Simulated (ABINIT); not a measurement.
# A GW run on Ag2S (P2_1/c) in ABINIT, with inputs changed

Aim: change inputs of a GW run on Ag2S (P2_1/c) and see what moves.

Method: LDA and many-body steps on it, plane waves, in ABINIT 10.8.3.

**1. The starting structure**

It takes space group P2_1/c (No. 14, monoclinic). Conventional cell: a = 4.231 Å, b = 6.930 Å, c = 8.290 Å, α = 90.00°, β = 110.70°, γ = 90.00°. Ag has 3 S at 2.48 to 3.03 Å nearest. Nearest to Ag lie 4 S at 2.55 to 2.99 Å. S has 7 Ag at 2.48 to 3.03 Å nearest. Farther neighbours and most contacts between anions are not listed.

Coordinates:

```cif
data_structure
_symmetry_space_group_name_H-M 'P2_1/c'
_symmetry_Int_Tables_number 14
_cell_length_a 4.2310
_cell_length_b 6.9300
_cell_length_c 8.2904
_cell_angle_alpha 90.000
_cell_angle_beta 110.698
_cell_angle_gamma 90.000
_cell_volume 227.39
loop_
_atom_site_label
_atom_site_type_symbol
_atom_site_symmetry_multiplicity
_atom_site_Wyckoff_symbol
_atom_site_fract_x
_atom_site_fract_y
_atom_site_fract_z
_atom_site_occupancy
Ag1 Ag 4 e 0.45620 0.98310 0.69250 1
Ag2 Ag 4 e 0.85350 0.67870 0.56380 1
S1 S 4 e 0.23880 0.76200 0.86940 1
```

The cell and positions come from the Crystallography Open Database and are kept as given unless a step says otherwise.

**2. Screening, 2×1×1 mesh, 164 bands, screening to 87.1 eV**

This step: ABINIT 10.8.3; RPA screening on LDA, plane waves, norm-conserving pseudopotentials.

The RPA dielectric matrix is built and inverted for each q.

File run.abi:

```
acell 3*1.0 Angstrom
rprim 
  4.231000000000 0.000000000000 0.000000000000
  0.000000000000 6.930000000000 -0.000000000000
  -2.930223643900 -0.000000000000 7.755264427900
ntypat 2
znucl 47 16
natom 12
typat 1 1 1 1 1 1 1 1 2 2 2 2
xred 
  0.456200000000 0.983100000000 0.692500000000
  0.543800000000 0.483100000000 0.807500000000
  0.543800000000 0.016900000000 0.307500000000
  0.456200000000 0.516900000000 0.192500000000
  0.853500000000 0.678700000000 0.563800000000
  0.146500000000 0.178700000000 0.936200000000
  0.146500000000 0.321300000000 0.436200000000
  0.853500000000 0.821300000000 0.063800000000
  0.238800000000 0.762000000000 0.869400000000
  0.761200000000 0.262000000000 0.630600000000
  0.761200000000 0.238000000000 0.130600000000
  0.238800000000 0.738000000000 0.369400000000
pp_dirpath "pseudos"
pseudos "Ag.upf, S.upf"
ecut 39
ngkpt 2 1 1
nshiftk 1
shiftk 0 0 0
kptopt 1
chksymbreak 0
istwfk *1
occopt 1
irdwfk 1
optdriver 3
nband 164
ecuteps 3.2
inclvkb 2
awtr 1
symchi 1
indata_prefix "in"
outdata_prefix "out"
tmpdata_prefix "tmp"
```

Started as:

```bash
$ OMP_NUM_THREADS=1 mpirun -n 16 abinit run.abi > log
```

The log of the run:

```text
.Version 10.8.3 of ABINIT. v10.8.2 released Aug 2026.

 Symmetries : space group P2_1/c (# 14); Bravais mP (primitive monocl.)
[... echo of the input left out ...]
== DATASET  1 ==================================================================
-   mpi_nproc: 16, omp_nthreads: 1 (-1 if OMP is not activated)

--- !DatasetInfo
iteration_state: {dtset: 1, }
dimensions: {natom: 12, nkpt: 2, mband: 164, nsppol: 1, nspinor: 1, nspden: 1, mpw: 17838, }
cutoff_energies: {ecut:  39.0, pawecutdg:  -1.0, }
electrons: {nelect:   1.76000000E+02, charge:   0.00000000E+00, occopt:   1.00000000E+00, tsmear:   1.00000000E-02, }

 SCREENING: Calculation of the susceptibility and dielectric matrices

 Based on a program developped by R.W. Godby, V. Olevano, G. Onida, and L. Reining.
 Incorporated in ABINIT by V. Olevano, G.-M. Rignanese, and M. Torrent.
.Using double precision arithmetic ; gwpc =  8

[... cell and pseudopotentials left out ...]
--------------------------------------------------------------------------------

 ==== K-mesh for the wavefunctions ====
 Number of points in the irreducible wedge :     2
[... list of points left out ...]
 Together with  4 symmetry operations and time-reversal symmetry
 yields     2 points in the full Brillouin Zone.

 ==== Q-mesh for the screening function ====
 Number of points in the irreducible wedge :     2
[... list of points left out ...]
 Together with  4 symmetry operations and time-reversal symmetry
 yields     2 points in the full Brillouin Zone.

 setmesh: FFT mesh size selected  =    27x   48x   54
          total number of points  =        69984

 vcoul_init : cutoff-mode = AUXILIARY_FUNCTION
 q-points for optical limit:   1
     1)      0.000010    0.000020    0.000030

- screening: taking advantage of time-reversal symmetry
- Maximum band index for partially occupied states nbvw = 88
- Remaining bands to be divided among processors   nbcw = 76
- Number of bands treated by each node ~4

 Number of electrons calculated from density =  176.0000; Expected =  176.0000
 average of density, n =  0.114695
 r_s =    1.2768
 omega_plasma =   32.6683 [eV]

 calculating chi0 at frequencies [eV] :
  1    0.000000E+00    0.000000E+00
  2    0.000000E+00    3.266835E+01

--------------------------------------------------------------------------------
  q-point number  1        q = ( 0.000000, 0.000000, 0.000000) [r.l.u.]
--------------------------------------------------------------------------------
[... chi0 elements left out ...]
 For q-point:  0.000010 0.000020 0.000030
  dielectric constant =  53.9243
  dielectric constant without local fields =  64.1689

  Average fulfillment of the sum rule on Im[epsilon] for q-point    1 :     24.05  [%]
[... wings left out ...]
  q-point number  2        q = ( 0.500000, 0.000000, 0.000000) [r.l.u.]
--------------------------------------------------------------------------------
[... chi0 elements left out ...]
  Average fulfillment of the sum rule on Im[epsilon] for q-point    2 :     24.92  [%]

== END DATASET(S) ==============================================================
================================================================================

 -outvars: echo values of variables after computation  --------
           etotal      0.0000000000E+00
            nband         164
             nkpt           2
          spgroup          14
 [... the other variables as echoed above ...]

 Calculation completed.
```

It took 58 s on 16 MPI ranks of Arm Neoverse N1, shared host; peak memory 8.9 GiB.

This step gave:

```
ε∞ with local fields, on this mesh, along the program's q direction : 53.92
the same without local fields                                       : 64.17
plasma frequency                                                    : 32.67 eV
plane waves in the screening matrix                                 : 409
```

Local fields lower ε∞ by 16 %. On a Γ-centred mesh this coarse the value itself is usually too large, while a short band sum pulls it down.

**3. Base**

The self-energy is evaluated for the states that the input lists, and the levels follow from it, in one-shot runs by the linearised quasiparticle equation.

This step: G0W0 on LDA, plane waves, norm-conserving pseudopotentials.

Edit run.abi of step 2 so:

```diff
@@ -33,8 +33,15 @@
 irdwfk 1
-optdriver 3
+optdriver 4
 nband 164
+gwcalctyp 0
+ecutsigx 39
+symsigma 1
+nkptgw 1
+kptgw 
+  0.0000000000 0.0000000000 0.0000000000
+bdgw 
+  87 90
 ecuteps 3.2
-inclvkb 2
-awtr 1
-symchi 1
+irdscr 1
+ppmodel 1
 indata_prefix "in"
```

The log of the run:

```text
.Version 10.8.3 of ABINIT. v10.8.2 released Aug 2026.

 Symmetries : space group P2_1/c (# 14); Bravais mP (primitive monocl.)
[... echo of the input left out ...]
== DATASET  1 ==================================================================
-   mpi_nproc: 16, omp_nthreads: 1 (-1 if OMP is not activated)

--- !DatasetInfo
iteration_state: {dtset: 1, }
dimensions: {natom: 12, nkpt: 2, mband: 164, nsppol: 1, nspinor: 1, nspden: 1, mpw: 17838, }
cutoff_energies: {ecut:  39.0, pawecutdg:  -1.0, }
electrons: {nelect:   1.76000000E+02, charge:   0.00000000E+00, occopt:   1.00000000E+00, tsmear:   1.00000000E-02, }

 SIGMA: Calculation of the GW corrections

 Based on a program developped by R.W. Godby, V. Olevano, G. Onida, and L. Reining.
 Incorporated in ABINIT by V. Olevano, G.-M. Rignanese, and M. Torrent.
.Using double precision arithmetic ; gwpc =  8

[... cell and pseudopotentials left out ...]
--------------------------------------------------------------------------------

 ==== K-mesh for the wavefunctions ====
 Number of points in the irreducible wedge :     2
[... list of points left out ...]
 Together with  4 symmetry operations and time-reversal symmetry
 yields     2 points in the full Brillouin Zone.

 ==== Q-mesh for screening function ====
 Number of points in the irreducible wedge :     2
[... list of points left out ...]
 Together with  4 symmetry operations and time-reversal symmetry
 yields     2 points in the full Brillouin Zone.

 vcoul_init : cutoff-mode = AUXILIARY_FUNCTION
 q-points for optical limit:   1
     1)      0.000010    0.000020    0.000030
 setmesh: FFT mesh size selected  =    48x   80x   90
          total number of points  =       345600

 Number of electrons calculated from density =  176.0000; Expected =  176.0000
 average of density, n =  0.114695
 r_s =    1.2768
 omega_plasma =   32.6683 [eV]

 === KS Band Gaps ===
  >>>> For spin  1
   Minimum direct gap =   0.5989 [eV], located at k-point      :   0.0000  0.0000  0.0000
   Fundamental gap    =   0.5989 [eV], Top of valence bands at :   0.0000  0.0000  0.0000
                                       Bottom of conduction at :   0.0000  0.0000  0.0000
 SIGMA fundamental parameters:
 PLASMON POLE MODEL  1
 number of plane-waves for SigmaX                17831
 number of plane-waves for SigmaC and W            409
 number of plane-waves for wavefunctions         17831
 number of bands                                   164
 number of independent spin polarizations            1
 number of spinorial components                      1
 number of k-points in IBZ                           2
 number of q-points in IBZ                           2
 number of symmetry operations                       4
 number of k-points in BZ                            2
 number of q-points in BZ                            2
 number of frequencies for dSigma/dE                 9
 frequency step for dSigma/dE [eV]                0.25
 number of omega for Sigma on real axis              0
 max omega for Sigma on real axis  [eV]           0.00
 zcut for avoiding poles [eV]                     0.10

 EPSILON^-1 parameters (SCR file):
 dimension of the eps^-1 matrix on file            409
 dimension of the eps^-1 matrix used               409
 number of plane-waves for wavefunctions         17831
 number of bands                                   164
 number of q-points in IBZ                           2
 number of frequencies                               2
 number of real frequencies                          1
 number of imag frequencies                          1

 matrix elements of self-energy operator (all in [eV])

 Perturbative Calculation

--- !SelfEnergy_ee
iteration_state: {dtset: 1, }
kpoint     : [   0.000,    0.000,    0.000, ]
spin       : 1
KS_gap     :    0.599
QP_gap     :    0.950
Delta_QP_KS:    0.351
data: !SigmaeeData |
     Band     E0 <VxcDFT>   SigX SigC(E0)      Z dSigC/dE  Sig(E)    E-E0       E
       87   7.115 -19.190 -23.179   4.331   0.763  -0.310 -18.929   0.261   7.376
       88   7.206 -18.820 -22.787   4.324   0.764  -0.310 -18.547   0.272   7.478
       89   7.805 -18.418 -15.950  -1.657   0.769  -0.301 -17.794   0.623   8.428
       90   8.089 -13.318  -8.838  -3.320   0.790  -0.265 -12.401   0.917   9.006

== END DATASET(S) ==============================================================
================================================================================

 -outvars: echo values of variables after computation  --------
           etotal      0.0000000000E+00
            nband         164
             nkpt           2
          spgroup          14
 [... the other variables as echoed above ...]

 Calculation completed.
```

Wall time 8.2 s (16 MPI ranks); peak memory 3.4 GiB; 2.1 min of CPU time.

Numbers from this step:

| Item | Value |
| --- | --- |
| G0W0 gap on the points computed | 0.9500 eV |
| starting gap on the mesh | 0.5989 eV |
| k of the valence top | 0, 0, 0 |
| k of the conduction bottom | 0, 0, 0 |
| Z at the valence top | 0.764 |
| Z at the conduction bottom | 0.769 |
| least direct G0W0 gap on the computed points | 0.9500 eV |

The gap on the mesh goes from 0.60 eV to 0.95 eV, a correction of +0.35 eV.

**4. Scissors in G**

Edit run.abi of step 3 so:

```diff
@@ -46,2 +46,3 @@
 ppmodel 1
+mbpt_sciss 1.0 eV
 indata_prefix "in"
```

The log of the run:

```text
.Version 10.8.3 of ABINIT. v10.8.2 released Aug 2026.

 Symmetries : space group P2_1/c (# 14); Bravais mP (primitive monocl.)
[... echo of the input left out ...]
== DATASET  1 ==================================================================
-   mpi_nproc: 16, omp_nthreads: 1 (-1 if OMP is not activated)

--- !DatasetInfo
iteration_state: {dtset: 1, }
dimensions: {natom: 12, nkpt: 2, mband: 164, nsppol: 1, nspinor: 1, nspden: 1, mpw: 17838, }
cutoff_energies: {ecut:  39.0, pawecutdg:  -1.0, }
electrons: {nelect:   1.76000000E+02, charge:   0.00000000E+00, occopt:   1.00000000E+00, tsmear:   1.00000000E-02, }

 SIGMA: Calculation of the GW corrections

 Based on a program developped by R.W. Godby, V. Olevano, G. Onida, and L. Reining.
 Incorporated in ABINIT by V. Olevano, G.-M. Rignanese, and M. Torrent.
.Using double precision arithmetic ; gwpc =  8

[... cell and pseudopotentials left out ...]
--------------------------------------------------------------------------------

 ==== K-mesh for the wavefunctions ====
 Number of points in the irreducible wedge :     2
[... list of points left out ...]
 Together with  4 symmetry operations and time-reversal symmetry
 yields     2 points in the full Brillouin Zone.

 ==== Q-mesh for screening function ====
 Number of points in the irreducible wedge :     2
[... list of points left out ...]
 Together with  4 symmetry operations and time-reversal symmetry
 yields     2 points in the full Brillouin Zone.

 vcoul_init : cutoff-mode = AUXILIARY_FUNCTION
 q-points for optical limit:   1
     1)      0.000010    0.000020    0.000030
 setmesh: FFT mesh size selected  =    48x   80x   90
          total number of points  =       345600

 Number of electrons calculated from density =  176.0000; Expected =  176.0000
[...]
number of q-points in IBZ                           2
 number of symmetry operations                       4
 number of k-points in BZ                            2
 number of q-points in BZ                            2
 number of frequencies for dSigma/dE                 9
 frequency step for dSigma/dE [eV]                0.25
 number of omega for Sigma on real axis              0
 max omega for Sigma on real axis  [eV]           0.00
 zcut for avoiding poles [eV]                     0.10
 scissor energy [eV]                              1.00

 EPSILON^-1 parameters (SCR file):
 dimension of the eps^-1 matrix on file            409
 dimension of the eps^-1 matrix used               409
 number of plane-waves for wavefunctions         17831
 number of bands                                   164
 number of q-points in IBZ                           2
 number of frequencies                               2
 number of real frequencies                          1
 number of imag frequencies                          1

 matrix elements of self-energy operator (all in [eV])

 Perturbative Calculation

--- !SelfEnergy_ee
iteration_state: {dtset: 1, }
kpoint     : [   0.000,    0.000,    0.000, ]
spin       : 1
KS_gap     :    0.599
QP_gap     :    1.065
Delta_QP_KS:    0.466
data: !SigmaeeData |
     Band     E0 <VxcDFT>   SigX SigC(E0)      Z dSigC/dE  Sig(E)    E-E0       E
       87   7.115 -19.190 -23.179   4.379   0.765  -0.307 -18.892   0.299   7.414
       88   7.206 -18.820 -22.787   4.371   0.766  -0.306 -18.510   0.309   7.515
       89   7.805 -18.418 -15.950  -1.758   0.774  -0.292 -17.642   0.775   8.580
       90   8.089 -13.318  -8.838  -3.372   0.793  -0.261 -12.232   1.086   9.175

== END DATASET(S) ==============================================================
================================================================================

 -outvars: echo values of variables after computation  --------
           etotal      0.0000000000E+00
            nband         164
             nkpt           2
          spgroup          14
 [... the other variables as echoed above ...]

 Calculation completed.
```

The job ended after 8.4 s (16 MPI ranks; peak memory 3.3 GiB; 2.1 min of CPU time).

Numbers from this step:

| Item | Value |
| --- | --- |
| G0W0 gap on the points computed | 1.065 eV |
| starting gap on the mesh | 0.5989 eV |
| k of the valence top | 0, 0, 0 |
| k of the conduction bottom | 0, 0, 0 |
| Z at the valence top | 0.766 |
| Z at the conduction bottom | 0.774 |
| least direct G0W0 gap on the computed points | 1.065 eV |

**5. No symmetry in the self-energy**

Edit run.abi of step 4 so:

```diff
@@ -37,3 +37,3 @@
 ecutsigx 39
-symsigma 1
+symsigma 0
 nkptgw 1
@@ -46,3 +46,2 @@
 ppmodel 1
-mbpt_sciss 1.0 eV
 indata_prefix "in"
```

The log of the run:

```text
.Version 10.8.3 of ABINIT. v10.8.2 released Aug 2026.

 Symmetries : space group P2_1/c (# 14); Bravais mP (primitive monocl.)
[... echo of the input left out ...]
== DATASET  1 ==================================================================
-   mpi_nproc: 16, omp_nthreads: 1 (-1 if OMP is not activated)

--- !DatasetInfo
iteration_state: {dtset: 1, }
dimensions: {natom: 12, nkpt: 2, mband: 164, nsppol: 1, nspinor: 1, nspden: 1, mpw: 17838, }
cutoff_energies: {ecut:  39.0, pawecutdg:  -1.0, }
[...]
88   7.206 -18.820 -22.787   4.324   0.764  -0.310 -18.547   0.272   7.478
       89   7.805 -18.418 -15.950  -1.657   0.769  -0.301 -17.794   0.623   8.428
       90   8.089 -13.318  -8.838  -3.320   0.790  -0.265 -12.401   0.917   9.006

== END DATASET(S) ==============================================================
================================================================================

 -outvars: echo values of variables after computation  --------
           etotal      0.0000000000E+00
            nband         164
             nkpt           2
          spgroup          14
 [... the other variables as echoed above ...]

 Calculation completed.
```

It took 8.2 s on 16 MPI ranks; peak memory 3.4 GiB; 2.1 min of CPU time.

Numbers from this step:

```
G0W0 gap on the points computed              : 0.9500 eV
starting gap on the mesh                     : 0.5989 eV
k of the valence top                         : 0, 0, 0
k of the conduction bottom                   : 0, 0, 0
least direct G0W0 gap on the computed points : 0.9500 eV
```

Against G0W0 in ABINIT (2×1×1 mesh, 164 bands, screening to 87.1 eV, Godby-Needs plasmon pole), the gap moves by +0.000 eV.

**6. Broadening of the poles**

Edit run.abi of step 5 so:

```diff
@@ -37,3 +37,3 @@
 ecutsigx 39
-symsigma 0
+symsigma 1
 nkptgw 1
@@ -46,2 +46,3 @@
 ppmodel 1
+zcut 0.01 eV
 indata_prefix "in"
```

The log of the run:

```text
.Version 10.8.3 of ABINIT. v10.8.2 released Aug 2026.

 Symmetries : space group P2_1/c (# 14); Bravais mP (primitive monocl.)
[... echo of the input left out ...]
== DATASET  1 ==================================================================
-   mpi_nproc: 16, omp_nthreads: 1 (-1 if OMP is not activated)

--- !DatasetInfo
iteration_state: {dtset: 1, }
dimensions: {natom: 12, nkpt: 2, mband: 164, nsppol: 1, nspinor: 1, nspden: 1, mpw: 17838, }
cutoff_energies: {ecut:  39.0, pawecutdg:  -1.0, }
[...]
88   7.206 -18.820 -22.787   4.324   0.763  -0.310 -18.547   0.272   7.478
       89   7.805 -18.418 -15.950  -1.657   0.769  -0.301 -17.794   0.623   8.428
       90   8.089 -13.318  -8.838  -3.320   0.790  -0.265 -12.401   0.917   9.006

== END DATASET(S) ==============================================================
================================================================================

 -outvars: echo values of variables after computation  --------
           etotal      0.0000000000E+00
            nband         164
             nkpt           2
          spgroup          14
 [... the other variables as echoed above ...]

 Calculation completed.
```

It took 8.2 s on 16 MPI ranks; peak memory 3.4 GiB; 2.1 min of CPU time.

This step gave:

| Item | Value |
| --- | --- |
| G0W0 gap on the points computed | 0.9500 eV |
| starting gap on the mesh | 0.5989 eV |
| k of the valence top | 0, 0, 0 |
| k of the conduction bottom | 0, 0, 0 |
| least direct G0W0 gap on the computed points | 0.9500 eV |

Against G0W0 in ABINIT (2×1×1 mesh, 164 bands, screening to 87.1 eV, Godby-Needs plasmon pole), the gap moves by +0.000 eV.

(Part 1 of 2 ends here.)

[Paths, hosts, dates, memory and timing lines, banners, echoed tables and standing remarks are left out of the program output.]

[Logs are printed without paths, hosts, clocks, repeated set-up lines and the standing remarks that a program may print on its own settings, such as how far it seeks lower states.]

[Runs of the session that timed out or met a known fault of the program may be left out.]

[Hosts, paths, dates, database ids (printed as entryN), source tags and the programs' standing remarks are cut or masked in the printed files.]

[G0W0 gaps are taken among the corrected bands and points alone; a level outside them can change the order at an edge.]

[Where the unnamed code stands beside ABINIT at settings called matched, ABINIT's density can come from a denser mesh and the files from another edition; pairs whose starting gaps differed by over 0.03 eV were left out, so agreement reads better than it is.]
